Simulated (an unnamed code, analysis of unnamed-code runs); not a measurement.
# V_Na in Na2WO4 (Fd-3m), charge −1, part 2 of 2

Aim: the structure, spin and electronic states of V_Na in Na2WO4 (Fd-3m) with charge −1. The model is a cell of 56 host atoms with 1 Na taken out.

unnamed code; plane-wave PAW DFT, PBEsol; relaxation and single points of a defect supercell at fixed charge in a uniform background.

So far: The structure; Geometry, PBEsol.

**3. Single point**

Level of this step: plane-wave PAW DFT, PBEsol; single point of a charged defect supercell on the structure relaxed with PBEsol; PAW set soft_1 (unnamed code).

This run also reports how far each state near the gap is spread.

The input, qm1.point/input.yaml:

```yaml
crystal:
  checkpoint: "../qm1.relax_smeared.run"
  host: checkpoint
total_charge: -1
basis:
  ecutwfc: 420
  xc_grid: 2
hamiltonian:
  xc: pbesol
  pseudopotentials: { kind: paw, paw: { folder: soft_1 }, xc_functional: pbe }
kpoints:
  mp_grid: { grid: [1, 1, 1] }
scf:
  occupations: { method: fermi_dirac, width: 0.01 }
  max_iter: 60
output:
  forces: true
  eigenvalues: true
  charged_corrections:
    epsilon: 2.86
    static_epsilon: 6.1
    defect_position: [0.875, 0.375, 0.625]
  eigenstates: { localisation: true }
  populations: true
  band_densities: [{ bands: [v1, v1] }, { bands: [c1, c1] }]
  write_density: true
  write_potential: true
  volumetric_format: npy
  elf: true
checkpoint:
  read: "../qm1.relax_smeared.run"
  write: "../qm1.point.run"
  compress: false
  write_wavefunctions: false
  write_every: 100000
```

The run is started by

```sh
> dft run input.yaml --threads 4 --pin off --max-ram 7536MiB --backend cpu --events-out ev --progress --plain --runs-dir out
```

Numbers of over 12 decimals in the logs are rounded to 6 here.

Log:

```text
[...]
crystal.checkpoint: the structure is that of <dir>, a `relax` run, at its step 5: its result, under pbesol at a charge of -1 e; 55 atoms read, 0 with a starting moment; crystal.structure_sha256 for this input is
[...]
Crystal: 55 atoms, lattice volume = 755.765 Å³
Basis set: ecut = 420 eV, 14771 PW (Γ), exchange–correlation on 128×128×128 points (8 copies of the dense FFT grid, shifted against one another)
Bands: 275, of which v1, the nominal top of the filled ones, is band 220 counted from 1 (219 counted from 0)
Symmetry: 1 space group operations
[...]
k-points: 1
[...]
Stability of the state it starts from, as read at its close in the unpolarized treatment: not read negative (Ritz values of 1 − χ₀K, real part plus size of imaginary part, from 0.71 to 1.2, by its mixing steps under no symmetry)
[...]
SCF iter   1: F=—  HF=-122176.424417 eV  |F-HF|=—  |Δ(HF+E_count)|=         —  Δρ=2.13e-6  dr2=4.60e-8  ethr=3.30e-11  ⟨swp⟩=3.0  Hψ=422  notcnv=0
[...]
SCF iter   2: F=-122176.424417 eV  HF=-122176.424417 eV  |F-HF|=8.12e-9  |Δ(HF+E_count)|=   6.23e-9  Δρ=1.17e-6  dr2=1.40e-8  ethr=1.05e-11  ⟨swp⟩=7.0  Hψ=1415  notcnv=0
SCF 1 converged in 2 iterations: F = -122176.424417 eV  dr2 = 1.40e-8
[...]
SCF converged after 2 iterations
Free energy (F): -122176.424417 eV
[...]
Internal energy: -122176.424417 eV  (E = F + TS)
E sigma→0 (E₀):  -122176.424417 eV
Fermi energy:    6.574773 eV
[...]
--- Forces (eV/Å), atoms counted from 1 ---
  atom   1  Na     0.00009267    -0.00053938    -0.00031940
  atom   2  Na     0.00143460     0.00051358     0.00076343
  atom   3  Na     0.00048918     0.00020203    -0.00077850
  [... 3 atoms left out ...]
  atom   7  Na     0.00067374     0.00068645    -0.00058574
  [... 5 atoms left out ...]
  atom  13  Na     0.00020717    -0.00106085     0.00064631
  atom  14  Na    -0.00025868     0.00040711    -0.00005145
  [... 12 atoms left out ...]
  atom  27  O     -0.00111480    -0.00109176     0.00020201
  atom  28  O     -0.00076462    -0.00074515     0.00006541
  [... 9 atoms left out ...]
  atom  38  O     -0.00088286     0.00002480     0.00035910
  [... 3 atoms left out ...]
  atom  42  O     -0.00060695     0.00097989     0.00008345
  [... 3 atoms left out ...]
  atom  46  O      0.00110492     0.00077567    -0.00071635
  [... 7 atoms left out ...]
  atom  54  O      0.00028830     0.00054718    -0.00140854
  [... 1 atom left out ...]
  max |Σ_I F_I| component: 5.55e-5 eV/Å
--- Charged-cell corrections in eV (Makov–Payne, q = -1.000 e, ε = 2.860 of the electrons, 6.100 with the ions) ---
[...]
E_corr1          = +0.784149  (monopole, q²α_M/2εL)
  F Makov-Payne    = n/a  (the rows are of the electrons' constant alone; dft place-levels tells what screens the charge)
[...]
--- Band table (eV) ---
[...]
--- Löwdin populations: 55 sites ---
  site symbol       q [e]
     0     Na      8.2691
     1     Na      8.2726
     2     Na      8.2692
  [... 3 atoms left out ...]
     6     Na      8.2692
  [... 5 atoms left out ...]
    12     Na      8.2692
    13     Na      8.2691
  [... 12 atoms left out ...]
    26      O      6.6848
    27      O      6.6848
  [... 9 atoms left out ...]
    37      O      6.6848
  [... 3 atoms left out ...]
    41      O      6.6847
  [... 3 atoms left out ...]
    45      O      6.6847
  [... 7 atoms left out ...]
    53      O      6.6847
  [... 1 atom left out ...]
  spilling = 0.004843 (of n_electrons = 440.000000)
--- Band densities, each state counted as filled ---
  window                                       electrons  max residual (eV)  cut levels
  bands: [v1, v1]                               2.000000             1.0e-9           1
  bands: [c1, c1]                               2.000000             2.0e-5           0
```

The job ended after 4.5 s (4 threads of Arm Neoverse V1, shared host; peak memory 0.89 GiB).

States next to the filling edge at the first k-point, on the run's own zero (eigenstates.tsv). The participation number counts the atoms that a state is spread over, of 55; bands count from 0.

```
spin  band  energy (eV)  occupation  participation  largest share on  share
both   214        3.992        2.00           22.2               O33   0.10
both   215        3.992        2.00           22.2               O33   0.10
both   216        4.041        2.00           14.5               O46   0.10
both   217        4.068        2.00           23.6               O24   0.05
both   218        4.101        2.00           21.6               O48   0.07
both   219        4.102        2.00           21.6               O32   0.08
both   220        9.041        0.00           52.2               W19   0.02
both   221        9.294        0.00            9.6               W22   0.21
both   222        9.294        0.00            9.6               W17   0.21
both   223        9.330        0.00           11.4               W17   0.19
both   224        9.330        0.00           11.4               W22   0.19
```

Under PBEsol at the zone centre alone, the highest filled state is spread over 22 of 55 atoms, and the lowest empty one, 4.94 eV above it, is spread over 52 of 55 atoms.

Löwdin populations of the atoms near the centre, and their excess over far atoms of the same element, which can also hold differences between inequivalent host sites (the log counts sites from 0):

```csv
atom,distance from the centre (Å),electrons,excess
O54,2.51,6.685,-0.058
O27,2.52,6.685,-0.058
O46,2.52,6.685,-0.058
O42,2.52,6.685,-0.058
O28,2.52,6.685,-0.058
O38,2.53,6.685,-0.058
Na3,3.08,8.269,-0.005
Na7,3.08,8.269,-0.005
```

Smooth density of the highest filled band in the ac plane at fractional y = 0.375, through the centre, with atoms of Na and O within 0.45 Å of it.

Values in units of 1e-2 Å⁻³, 13 rows by 16 columns, each cell a mean:
```
0.0 0.0 0.0 0.0 0.1 0.7 0.6 0.0 0.0 0.0 0.0 0.0 0.3 3.5 7.3 0.6
0.1 0.0 0.0 0.0 0.1 2.0 3.1 0.2 0.0 0.0 0.0 0.0 0.1 1.2 7.1 1.8
0.1 0.1 0.0 0.0 0.0 1.1 2.4 0.3 0.0 0.0 0.0 0.0 0.0 0.3 1.0 0.5
0.1 1.0 1.0 0.4 0.1 0.1 0.1 0.1 0.3 0.4 0.1 0.0 0.0 0.0 0.0 0.0
0.3 3.4 7.8 6.4 0.8 0.1 0.0 0.3 3.0 7.5 2.5 0.5 0.0 0.0 0.0 0.0
0.1 0.3 1.3 2.1 0.4 0.0 0.0 0.2 1.5 3.5 4.1 0.7 0.1 0.0 0.0 0.0
0.0 0.0 0.0 0.1 0.1 0.4 0.5 0.1 0.0 0.1 0.3 0.1 0.1 0.2 0.2 0.0
0.0 0.0 0.0 0.0 0.2 2.4 3.7 0.2 0.0 0.0 0.0 0.1 0.7 3.9 1.7 0.1
0.0 0.0 0.0 0.0 0.0 0.4 2.1 0.4 0.0 0.0 0.0 0.0 0.4 5.9 7.0 0.5
0.1 0.1 0.0 0.0 0.0 0.1 0.2 0.1 0.0 0.1 0.0 0.0 0.2 1.8 2.3 0.4
0.4 1.7 0.4 0.1 0.0 0.0 0.0 0.0 0.2 1.2 1.0 0.6 0.1 0.1 0.1 0.1
0.7 3.8 2.5 0.6 0.1 0.0 0.0 0.0 0.2 1.2 4.0 1.8 0.1 0.0 0.0 0.0
0.1 0.1 0.3 0.2 0.0 0.0 0.0 0.0 0.0 0.0 0.2 0.2 0.1 0.4 0.6 0.2
```
Columns run along a (9.1 Å), rows up along c (9.1 Å). Atoms in or near the plane, at fractional coordinates: Na at (0.11, 0.38), Na at (0.64, 0.86), Na at (0.38, 0.12), O at (0.15, 0.64), O at (0.63, 0.13), O at (0.37, 0.87), O at (0.86, 0.35), O at (0.12, 0.12), O at (0.60, 0.61), O at (0.38, 0.38), O at (0.89, 0.90).

Smooth density of the lowest empty band in the ac plane at fractional y = 0.375, through the centre, with atoms of Na and O within 0.45 Å of it.

Ten steps, logarithmic in the rise over the least value, from '0' (0.01 × 1e-2 Å⁻³) to '9' (1.87 × 1e-2 Å⁻³), each cell a mean:
```
46677765421234432344430330
57787764135303321134304883
57888763489712236523206983
57788762599702236523205761
56777652366324422233310102
45555543344445443334332123
33234224676665432233333333
20589625777764102012333333
10688525788762367502333333
20353136788751699601333333
32100356777751477312333333
43333455566543222344332233
43223443222124666655310023
32342331588515777765224202
32673221799616788875278612
32342220576236788875389602
44222332121256777765266314
54222344333556666554222345
52120244434556542223455666
43785134244355325633677776
45996133277433169964678877
44884144366333169954677777
31331455422344125414677766
33345666544444310135555433
```
Columns run along a (9.1 Å), rows up along c (9.1 Å). Atoms in or near the plane, at fractional coordinates: Na at (0.11, 0.38), Na at (0.64, 0.86), Na at (0.38, 0.12), O at (0.15, 0.64), O at (0.63, 0.13), O at (0.37, 0.87), O at (0.86, 0.35), O at (0.12, 0.12), O at (0.60, 0.61), O at (0.38, 0.38), O at (0.89, 0.90).

Valence density in the ac plane at fractional y = 0.375, through the centre, with atoms of Na and O within 0.45 Å of it. It is the smooth field of the valence electrons, not physical close to the nuclei.

Values in e/Å³, 13 rows by 16 columns, each cell a mean:
```
 0  0  0  0  0  1  1  0  0  0  1  0  0  1  3  1
 0  0  0  0  1  4  5  1  0  5 14  2  0  2  5  1
 0  0  0  0  0  1  2  0  0  1  3  0  0  0  0  0
 0  0  1  1  0  0  0  0  0  0  0  0  0  0  0  0
 0  2  6  3  0  0  0  0  1  4  3  0  0  0  0  0
 0  1  2  1  0  0  0  0  1  3  2  0  0  0  0  0
 0  0  0  0  0  0  1  0  0  0  0  0  0  0  0  0
 0  8  8  0  0  3  5  1  0  0  0  0  0  2  2  0
 0  5  5  0  0  2  3  1  0  0  0  0  1  5  4  1
 0  0  0  0  0  0  0  0  0  0  0  0  0  1  1  0
 0  2  2  0  0  3  4  0  0  2  3  1  0  0  0  0
 1  4  5  1  0  7 12  1  0  3  5  1  0  0  0  0
 0  1  1  0  0  0  1  0  0  0  1  0  0  0  0  0
```
Columns run along a (9.1 Å), rows up along c (9.1 Å). Atoms in or near the plane, at fractional coordinates: Na at (0.11, 0.38), Na at (0.64, 0.86), Na at (0.38, 0.12), O at (0.15, 0.64), O at (0.63, 0.13), O at (0.37, 0.87), O at (0.86, 0.35), O at (0.12, 0.12), O at (0.60, 0.61), O at (0.38, 0.38), O at (0.89, 0.90).

From the caveats of place-levels on the PBEsol run of this state at the zone centre alone, each cut to its opening words:

- charge −1: it parts from the run at its places by a charge that spreads by about 3.5 Å along one vector (1.6 Å or more is wide), by its potential at epsilon 2.86, taken [...]
- charge −1: its only k-point is the zone centre, where a defect's energies can be off by tenths of an eV or more

**4. What came out**

| Property | Result |
| --- | --- |
| charge | −1 |
| total moment | none, the run has no spin polarisation |
| energy gained in the first finished relaxation of this state as set up | 1.66 eV, from the randomly displaced start |
| largest displacement from the ideal sites | 0.14 Å |
| atoms nearest to the centre | O 2.51, O 2.52, O 2.52, O 2.52, O 2.52, O 2.53 Å |
| highest filled state at the first k-point | spread over 22 of 55 atoms |
| lowest empty state at the first k-point | 4.94 eV above it, spread over 52 of 55 atoms |

In words: At charge −1 the cell relaxes by 1.66 eV from its start (a figure that depends in part on that start) in its first finished relaxation; after the last one (PBEsol) atoms stand up to 0.14 Å from the ideal sites; at the first k-point the highest filled state is spread over 22 of 55 atoms and the lowest empty one lies 4.94 eV above it. place-levels (PBEsol) holds charge −1 at 0 μB, and puts (0/−1) at 0.31 eV above the valence top, with a gap of 4.98 eV. The energy fell by 1.663 eV from the randomly displaced start; against the sites as typed, Na14 ends farthest off, by 0.14 Å, once the mean shift is taken out. Against a neutral run at the same places, place-levels reads the difference in charge as wide (3.51 Å where it is widest against the cell, wide from 1.58 Å); the carrier so read can be that of either run. Keep in mind: sampling at the zone centre alone can move energies of charged and open-shell states by tenths of an eV or more in cells of this size; PBEsol makes the gap too small and tends to spread out bound carriers; spin–orbit coupling, which can matter with heavy atoms, is left out.

[Logs are printed without paths, hosts, clocks, repeated set-up lines and the standing remarks that a program may print on its own settings, such as how far it seeks lower states.]

[Hosts, paths, dates, database ids (printed as entryN), source tags and the programs' standing remarks are cut or masked in the printed files.]

[A defect's name tells the site on which it was built; relaxed atoms can leave that site.]

[For some hosts the program warned that the k-mesh of the response run may be too coarse for force constants and the static dielectric constant; such warnings are not shown here.]
